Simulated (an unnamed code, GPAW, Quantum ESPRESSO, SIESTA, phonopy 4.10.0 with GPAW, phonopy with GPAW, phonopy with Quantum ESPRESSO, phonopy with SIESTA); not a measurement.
# Sr3SnO (Pm-3m): frozen phonons in the unit cell, part 2 of 3

Is this structure of Sr3SnO (Pm-3m) stable at the zone centre, and do the programs agree?

Quantum ESPRESSO 7.5; DFT LDA, plane waves, GBRV ultrasoft pseudopotentials (first level; the others are named where they enter).

So far, highest optical zone-centre mode (no LO-TO term) (cm⁻¹): step 5 (from forces to phonons, Quantum ESPRESSO LDA (own cell)) 264.

## (7) Forces on displaced atoms, GPAW LDA (own cell)

Level of this step: DFT LDA, scalar-relativistic, plane waves, GPAW PAW setups (GPAW).

forces.py reads:

```python
import os
import numpy as np
from ase.io import read, write
from gpaw import GPAW, PW, FermiDirac
from glob import glob
from ase.parallel import parprint, world

def calculator(label):
    return GPAW(mode=PW(650), xc='LDA', kpts={'size': (8, 8, 8), 'gamma': True}, occupations=FermiDirac(0.1),
                convergence={'forces': 1e-4, 'density': 1e-7}, maxiter=200, txt=label + '.txt')

forces = []
for name in sorted(glob('POSCAR-*')):
    atoms = read(name, format='vasp')
    atoms.calc = calculator(name.replace('POSCAR', 'disp'))
    forces.append(atoms.get_forces())
    parprint(name, 'energy', round(atoms.get_potential_energy(), 6), 'eV  largest force', round(float(abs(forces[-1]).max()), 5), 'eV/A', flush=True)
if world.rank == 0:
    np.save('forces.npy', np.array(forces))
```

POSCAR reads:

```
Sr Sn O 
 1.0000000000000000
     5.0352584000000009    0.0000000000000000    0.0000000000000000
     0.0000000000000000    5.0352584000000009    0.0000000000000000
     0.0000000000000000    0.0000000000000000    5.0352584000000009
 Sr  Sn  O  
   3   1   1
Direct
  0.0000000000000000  0.5000000000000000  0.5000000000000000
  0.5000000000000000  0.0000000000000000  0.5000000000000000
  0.5000000000000000  0.5000000000000000  0.0000000000000000
  0.0000000000000000  0.0000000000000000  0.0000000000000000
  0.5000000000000000  0.5000000000000000  0.5000000000000000
```

displace.py reads:

```python
import phonopy
from phonopy.interface.calculator import read_crystal_structure, write_supercells_with_displacements

cell, info = read_crystal_structure('POSCAR', interface_mode='vasp')
ph = phonopy.Phonopy(cell, supercell_matrix=[1, 1, 1], primitive_matrix='P')
ph.generate_displacements(distance=0.02)
write_supercells_with_displacements('vasp', ph.supercell, ph.supercells_with_displacements)
ph.save('phonopy_disp.yaml')
print(len(ph.supercells_with_displacements), 'displaced supercells of', len(ph.supercell), 'atoms')
```

Started as:

```sh
python displace.py
mpirun -n 8 gpaw python forces.py
```

The program printed:

```text
POSCAR-001 energy -24.686807 eV  largest force 0.09562 eV/A
POSCAR-002 energy -24.687307 eV  largest force 0.05204 eV/A
POSCAR-003 energy -24.687027 eV  largest force 0.07821 eV/A
```

Numbers from this step:

| Quantity | Value |
| --- | --- |
| net force left over, by displaced cell | 0, 0, 3.10e-4 eV/Å |

The largest force components lie between 0.052 and 0.096 eV/Å. The forces are taken at 650 eV, well under the cutoff of the relaxation, so they carry a larger basis error.

## (8) Force constants by phonopy, GPAW LDA (own cell)

phonons.py reads:

```python
import numpy as np
import phonopy

ph = phonopy.load('phonopy_disp.yaml', produce_fc=False, is_nac=False)
f = np.load('forces.npy')
ph.forces = f - f.mean(axis=1, keepdims=True)
ph.produce_force_constants()
ph.symmetrize_force_constants()
ph.run_qpoints([[0, 0, 0]])
print('THz', np.round(ph.qpoints.frequencies[0], 3))
ph.set_irreps([0, 0, 0], degeneracy_tolerance=0.05)
ph.show_irreps()
```

Started as:

```sh
python phonons.py
```

The program printed:

```text
THz [-0.     0.     0.     2.576  2.576  2.576  2.722  2.722  2.722  4.981
  4.981  4.981  7.93   7.93   7.93 ]

-------------------------------
  Irreducible representations
-------------------------------
q-point: [0. 0. 0.]
Point group: m-3m
Point group at q-point: m-3m

Original rotation matrices:

     1         2         3         4         5         6
 --------  --------  --------  --------  --------  --------
  1  0  0  -1  0  0   0 -1  0   0  1  0  -1  0  0   1  0  0
  0  1  0   0 -1  0   1  0  0  -1  0  0   0 -1  0   0  1  0
  0  0  1   0  0 -1   0  0  1   0  0 -1   0  0  1   0  0 -1

     7         8         9        10        11        12
 --------  --------  --------  --------  --------  --------
  0  1  0   0 -1  0   1  0  0  -1  0  0   0 -1  0   0  1  0
 -1  0  0   1  0  0   0 -1  0   0  1  0  -1  0  0   1  0  0
  0  0  1   0  0 -1   0  0 -1   0  0  1   0  0 -1   0  0  1

    13        14        15        16        17        18
 --------  --------  --------  --------  --------  --------
 -1  0  0   1  0  0   0  1  0   0 -1  0   0  0  1   0  0 -1
  0  1  0   0 -1  0   1  0  0  -1  0  0   1  0  0  -1  0  0
  0  0 -1   0  0  1   0  0 -1   0  0  1   0  1  0   0 -1  0

    19        20        21        22        23        24
 --------  --------  --------  --------  --------  --------
  0  0  1   0  0 -1   0  0  1   0  0 -1   0  0  1   0  0 -1
  0 -1  0   0  1  0  -1  0  0   1  0  0   0  1  0   0 -1  0
  1  0  0  -1  0  0   0 -1  0   0  1  0  -1  0  0   1  0  0

    25        26        27        28        29        30
 --------  --------  --------  --------  --------  --------
  0  0 -1   0  0  1   0  0 -1   0  0  1   0  0 -1   0  0  1
  1  0  0  -1  0  0   0 -1  0   0  1  0  -1  0  0   1  0  0
  0 -1  0   0  1  0  -1  0  0   1  0  0   0  1  0   0 -1  0

    31        32        33        34        35        36
 --------  --------  --------  --------  --------  --------
  0  0 -1   0  0  1   0  1  0   0 -1  0   1  0  0  -1  0  0
[...]
37        38        39        40        41        42
 --------  --------  --------  --------  --------  --------
[...]
43        44        45        46        47        48
 --------  --------  --------  --------  --------  --------
[...]
Transformation matrix:

 1.000  0.000  0.000
 0.000  1.000  0.000
 0.000  0.000  1.000

Rotation matrices after transformation matrix:

     E         i        C4        S4       C4^2       sgh
 --------  --------  --------  --------  --------  --------
[...]
C4        S4       C4^2       sgh       C2        sgd
 --------  --------  --------  --------  --------  --------
[...]
C4^2       sgh       C2        sgd       C3        S6
 --------  --------  --------  --------  --------  --------
[...]
C2        sgd       C3        S6        C4        S4
 --------  --------  --------  --------  --------  --------
[...]
C3        S6        C2        sgd       C3        S6
 --------  --------  --------  --------  --------  --------
[...]
C4        S4        C3        S6        C4        S4
 --------  --------  --------  --------  --------  --------
[...]
0  1  0   0 -1  0   0  0  1   0  0 -1   0  0  1   0  0 -1
  1  0  0  -1  0  0   1  0  0  -1  0  0   0 -1  0   0  1  0

    C3        S6        C2        sgd       C3        S6
 --------  --------  --------  --------  --------  --------
  0 -1  0   0  1  0  -1  0  0   1  0  0   0 -1  0   0  1  0
  0  0  1   0  0 -1   0  0  1   0  0 -1   0  0 -1   0  0  1
 -1  0  0   1  0  0   0  1  0   0 -1  0   1  0  0  -1  0  0

    C2        sgd       C3        S6        C4        S4
 --------  --------  --------  --------  --------  --------
 -1  0  0   1  0  0   0  1  0   0 -1  0   1  0  0  -1  0  0
  0  0 -1   0  0  1   0  0 -1   0  0  1   0  0 -1   0  0  1
  0 -1  0   0  1  0  -1  0  0   1  0  0   0  1  0   0 -1  0

Character table:

  1 (   0.000): T1u
    ( 3,   0.0) ( 3, 180.0) ( 1,   0.0) ( 1, 180.0) ( 1, 180.0) ( 1,   0.0)
    ( 1,   0.0) ( 1, 180.0) ( 1, 180.0) ( 1,   0.0) ( 1, 180.0) ( 1,   0.0)
    ( 1, 180.0) ( 1,   0.0) ( 1, 180.0) ( 1,   0.0) ( 0,   0.0) ( 0,   0.0)
    ( 1, 180.0) ( 1,   0.0) ( 0,   0.0) ( 0,   0.0) ( 1,   0.0) ( 1, 180.0)
    ( 0,   0.0) ( 0,   0.0) ( 1, 180.0) ( 1,   0.0) ( 0,   0.0) ( 0,   0.0)
    ( 1,   0.0) ( 1, 180.0) ( 0,   0.0) ( 0,   0.0) ( 1,   0.0) ( 1, 180.0)
    ( 0,   0.0) ( 0,   0.0) ( 1, 180.0) ( 1,   0.0) ( 0,   0.0) ( 0,   0.0)
    ( 1, 180.0) ( 1,   0.0) ( 0,   0.0) ( 0,   0.0) ( 1,   0.0) ( 1, 180.0)

  4 (   2.576): T2u
    ( 3,   0.0) ( 3, 180.0) ( 1, 180.0) ( 1,   0.0) ( 1, 180.0) ( 1,   0.0)
    ( 1, 180.0) ( 1,   0.0) ( 1, 180.0) ( 1,   0.0) ( 1,   0.0) ( 1, 180.0)
    ( 1, 180.0) ( 1,   0.0) ( 1,   0.0) ( 1, 180.0) ( 0,   0.0) ( 0,   0.0)
    ( 1,   0.0) ( 1, 180.0) ( 0,   0.0) ( 0,   0.0) ( 1, 180.0) ( 1,   0.0)
    ( 0,   0.0) ( 0,   0.0) ( 1,   0.0) ( 1, 180.0) ( 0,   0.0) ( 0,   0.0)
    ( 1, 180.0) ( 1,   0.0) ( 0,   0.0) ( 0,   0.0) ( 1, 180.0) ( 1,   0.0)
    ( 0,   0.0) ( 0,   0.0) ( 1,   0.0) ( 1, 180.0) ( 0,   0.0) ( 0,   0.0)
    ( 1,   0.0) ( 1, 180.0) ( 0,   0.0) ( 0,   0.0) ( 1, 180.0) ( 1,   0.0)

  7 (   2.722): T1u
[...]
10 (   4.981): T1u
[...]
13 (   7.930): T1u
    ( 3,   0.0) ( 3, 180.0) ( 1,   0.0) ( 1, 180.0) ( 1, 180.0) ( 1,   0.0)
    ( 1,   0.0) ( 1, 180.0) ( 1, 180.0) ( 1,   0.0) ( 1, 180.0) ( 1,   0.0)
    ( 1, 180.0) ( 1,   0.0) ( 1, 180.0) ( 1,   0.0) ( 0,   0.0) ( 0,   0.0)
    ( 1, 180.0) ( 1,   0.0) ( 0,   0.0) ( 0,   0.0) ( 1,   0.0) ( 1, 180.0)
    ( 0,   0.0) ( 0,   0.0) ( 1, 180.0) ( 1,   0.0) ( 0,   0.0) ( 0,   0.0)
    ( 1,   0.0) ( 1, 180.0) ( 0,   0.0) ( 0,   0.0) ( 1,   0.0) ( 1, 180.0)
    ( 0,   0.0) ( 0,   0.0) ( 1, 180.0) ( 1,   0.0) ( 0,   0.0) ( 0,   0.0)
    ( 1, 180.0) ( 1,   0.0) ( 0,   0.0) ( 0,   0.0) ( 1,   0.0) ( 1, 180.0)
```

Worked out from the results:

```
highest optical zone-centre mode (no LO-TO term) : 264.5 cm⁻¹
lowest optical zone-centre mode                  : 85.94 cm⁻¹
```

No LO-TO term; unit eigenvectors of the mass-weighted matrix. Modes at Γ, with each element's share of the kinetic energy:

```csv
mode,frequency (cm⁻¹),symmetry,Sr %,Sn %,O %
1,0.0,T1u,66,30,4
2,0.0,T1u,66,30,4
3,0.0,T1u,66,30,4
4,85.9,T2u,100,0,0
5,85.9,T2u,100,0,0
6,85.9,T2u,100,0,0
7,90.8,T1u,30,70,0
8,90.8,T1u,30,70,0
9,90.8,T1u,30,70,0
10,166.1,T1u,99,0,1
11,166.1,T1u,99,0,1
12,166.1,T1u,99,0,1
13,264.5,T1u,5,0,95
14,264.5,T1u,5,0,95
15,264.5,T1u,5,0,95
```

The highest optical mode goes from 263.7 cm⁻¹ in the first level to 264.5 cm⁻¹, in a cell 0.6 % larger.

## (9) Side by side: Quantum ESPRESSO LDA GBRV ultrasoft 45 (own cell) and GPAW LDA 650 (own cell)

Modes are matched by rank at each shared wavevector, so modes of unlike symmetry can be paired where their order differs.

Numbers from this step:

- root-mean-square difference: 0.5 cm⁻¹
- largest difference: 0.79 cm⁻¹

Mode numbers are those of the first run; the acoustic modes at Γ are left out. Frequencies side by side, by row:

```csv
q (reciprocal lattice),mode,Quantum ESPRESSO LDA GBRV ultrasoft 45 (own cell) (cm⁻¹),GPAW LDA 650 (own cell) (cm⁻¹)
0 0 0,4,85.63,85.94
0 0 0,5,85.63,85.94
0 0 0,6,85.63,85.94
0 0 0,7,91.29,90.79
0 0 0,8,91.29,90.79
0 0 0,9,91.29,90.79
0 0 0,10,166,166.1
0 0 0,11,166,166.1
0 0 0,12,166,166.1
0 0 0,13,263.7,264.5
0 0 0,14,263.7,264.5
0 0 0,15,263.7,264.5
```

The largest difference on the solved modes is 0.79 cm⁻¹, 0.30 % of the first level's highest frequency.

## (10) Relaxing the cell, SIESTA LDA DZP

A level has its own equilibrium cell, which is sought here; levels that aren't relaxed below take the first one's cell. Strictly confined atomic orbitals (DZP) keep the basis small; forces then carry an error of the basis and a ripple from the real-space grid.

This step: DFT LDA, numerical atomic orbitals (DZP), PseudoDojo norm-conserving pseudopotentials converted to PSML (SIESTA 5.4.2).

relax.py reads:

```python
import os
import numpy as np
from ase.io import read, write
from ase.units import Rydberg
from ase.calculators.siesta import Siesta
from ase.calculators.siesta.parameters import Species
from ase.constraints import FixSymmetry
from ase.optimize import BFGS
from ase.filters import FrechetCellFilter

def calculator(label):
    return Siesta(label='siesta', directory=label, command='mpirun -n 8 siesta < PREFIX.fdf > PREFIX.out', xc='PW92', basis_set='DZP',
                  energy_shift=0.005 * Rydberg, mesh_cutoff=800 * Rydberg, spin='non-polarized', pseudo_path=os.path.abspath('pseudo'), symlink_pseudos=True,
                  species=[Species(symbol=e, basis_set='DZP', pseudopotential=e + '.psml') for e in ['Sr', 'Sn', 'O']],
                  fdf_arguments={'kgrid.MonkhorstPack': ['8 0 0 0.0', '0 8 0 0.0', '0 0 8 0.0'], 'SCF.DM.Tolerance': 1e-6, 'MaxSCFIterations': 200, 'SCF.MustConverge': True,
                                 'ElectronicTemperature': '0.1 eV', 'SCF.Mixer.Weight': 0.2, 'SCF.Mixer.History': 8, 'Diag.ParallelOverK': True,
                                 'Grid.CellSampling': ['0.5 0.5 0.0', '0.5 0.0 0.5', '0.0 0.5 0.5']})

atoms = read('POSCAR')
atoms.set_constraint(FixSymmetry(atoms, symprec=1e-3))
atoms.calc = calculator('relax')
opt = BFGS(FrechetCellFilter(atoms), trajectory='relax.traj')
if not opt.run(fmax=0.002, steps=80):
    raise RuntimeError('relaxation not converged')
print('cell', atoms.cell.cellpar().round(4), 'volume per atom', round(atoms.get_volume() / len(atoms), 4))
```

POSCAR reads:

```
Sr Sn O 
 1.0000000000000000
     5.0247381000000004    0.0000000000000000    0.0000000000000000
     0.0000000000000000    5.0247381000000004    0.0000000000000000
     0.0000000000000000    0.0000000000000000    5.0247381000000004
 Sr  Sn  O  
   3   1   1
Direct
  0.0000000000000000  0.5000000000000000  0.5000000000000000
  0.5000000000000000  0.0000000000000000  0.5000000000000000
  0.5000000000000000  0.5000000000000000  0.0000000000000000
  0.0000000000000000  0.0000000000000000  0.0000000000000000
  0.5000000000000000  0.5000000000000000  0.5000000000000000
```

Started as:

```sh
python relax.py
```

The program printed:

```text
[clock times left out]
Step          Energy          fmax
BFGS:    0    -5385.043515        1.037705
BFGS:    1    -5385.087367        0.936721
BFGS:    2    -5385.303326        0.151481
BFGS:    3    -5385.310072        0.022898
BFGS:    4    -5385.310235        0.001017
cell [ 5.2127  5.2127  5.2127 90.     90.     90.    ] volume per atom 28.3275
```

Step by step:

```csv
step,energy less that of the first step (eV),volume (Å³)
1,0.0000,126.86
2,-0.0439,128.00
3,-0.2598,139.01
4,-0.2666,141.24
5,-0.2667,141.64
```

```csv
"conventional cell, symmetrised",before,after,change
a (Å),5.025,5.213,+3.7 %
b (Å),5.025,5.213,+3.7 %
c (Å),5.025,5.213,+3.7 %
volume (Å³/atom),25.37,28.33,+11.6 %
```

Final coordinates:

```cif
data_structure
_symmetry_space_group_name_H-M 'P 1'
_symmetry_Int_Tables_number 1
_cell_length_a 5.2127
_cell_length_b 5.2127
_cell_length_c 5.2127
_cell_angle_alpha 90.000
_cell_angle_beta 90.000
_cell_angle_gamma 90.000
_cell_volume 141.64
loop_
_atom_site_label
_atom_site_type_symbol
_atom_site_fract_x
_atom_site_fract_y
_atom_site_fract_z
_atom_site_occupancy
Sr1 Sr 0.00000 0.50000 0.50000 1
Sr2 Sr 0.50000 0.00000 0.50000 1
Sr3 Sr 0.50000 0.50000 0.00000 1
Sn4 Sn 0.00000 0.00000 0.00000 1
O5 O 0.50000 0.50000 0.50000 1
```

Worked out from the results:

- volume per atom: 28.33 Å³

Its volume is 11.6 % above that of the first level, more than one functional should allow: the basis or the potentials of one of the two are at fault.

## (11) Forces on displaced atoms, SIESTA LDA DZP (own cell)

forces.py reads:

```python
import os
import numpy as np
from ase.io import read, write
from ase.units import Rydberg
from ase.calculators.siesta import Siesta
from ase.calculators.siesta.parameters import Species
from glob import glob

def calculator(label):
    return Siesta(label='siesta', directory=label, command='mpirun -n 8 siesta < PREFIX.fdf > PREFIX.out', xc='PW92', basis_set='DZP',
                  energy_shift=0.005 * Rydberg, mesh_cutoff=800 * Rydberg, spin='non-polarized', pseudo_path=os.path.abspath('pseudo'), symlink_pseudos=True,
                  species=[Species(symbol=e, basis_set='DZP', pseudopotential=e + '.psml') for e in ['Sr', 'Sn', 'O']],
                  fdf_arguments={'kgrid.MonkhorstPack': ['8 0 0 0.0', '0 8 0 0.0', '0 0 8 0.0'], 'SCF.DM.Tolerance': 1e-6, 'MaxSCFIterations': 200, 'SCF.MustConverge': True,
                                 'ElectronicTemperature': '0.1 eV', 'SCF.Mixer.Weight': 0.2, 'SCF.Mixer.History': 8, 'Diag.ParallelOverK': True,
                                 'Grid.CellSampling': ['0.5 0.5 0.0', '0.5 0.0 0.5', '0.0 0.5 0.5']})

forces = []
for name in sorted(glob('POSCAR-*')):
    atoms = read(name, format='vasp')
    atoms.calc = calculator(name.replace('POSCAR', 'disp'))
    forces.append(atoms.get_forces())
    print(name, 'energy', round(atoms.get_potential_energy(), 6), 'eV  largest force', round(float(abs(forces[-1]).max()), 5), 'eV/A', flush=True)
np.save('forces.npy', np.array(forces))
```

POSCAR reads:

```
Sr Sn O 
 1.0000000000000000
     5.2126613000000006    0.0000000000000000    0.0000000000000000
     0.0000000000000000    5.2126613000000006    0.0000000000000000
     0.0000000000000000    0.0000000000000000    5.2126613000000006
 Sr  Sn  O  
   3   1   1
Direct
  0.0000000000000000  0.5000000000000000  0.5000000000000000
  0.5000000000000000  0.0000000000000000  0.5000000000000000
  0.5000000000000000  0.5000000000000000  0.0000000000000000
  0.0000000000000000  0.0000000000000000  0.0000000000000000
  0.5000000000000000  0.5000000000000000  0.5000000000000000
```

displace.py is that of step 7.

Started as:

```sh
python displace.py
python forces.py
```

The program printed:

```text
POSCAR-001 energy -5385.307532 eV  largest force 0.11015 eV/A
POSCAR-002 energy -5385.307983 eV  largest force 0.08059 eV/A
POSCAR-003 energy -5385.307767 eV  largest force 0.10196 eV/A
```

Numbers from this step:

- net force left over, by displaced cell: 7.00e-5, 0.00143, 1.20e-4 eV/Å

The largest force components lie between 0.081 and 0.11 eV/Å.

[end of part 2 of 3]

[Host names and launcher messages were left out of these logs when they were recorded.]

[Logs are printed without paths, hosts, clocks, repeated set-up lines and the standing remarks that a program may print on its own settings, such as how far it seeks lower states.]

[Hosts, paths, dates, database ids (printed as entryN), source tags and the programs' standing remarks are cut or masked in the printed files.]
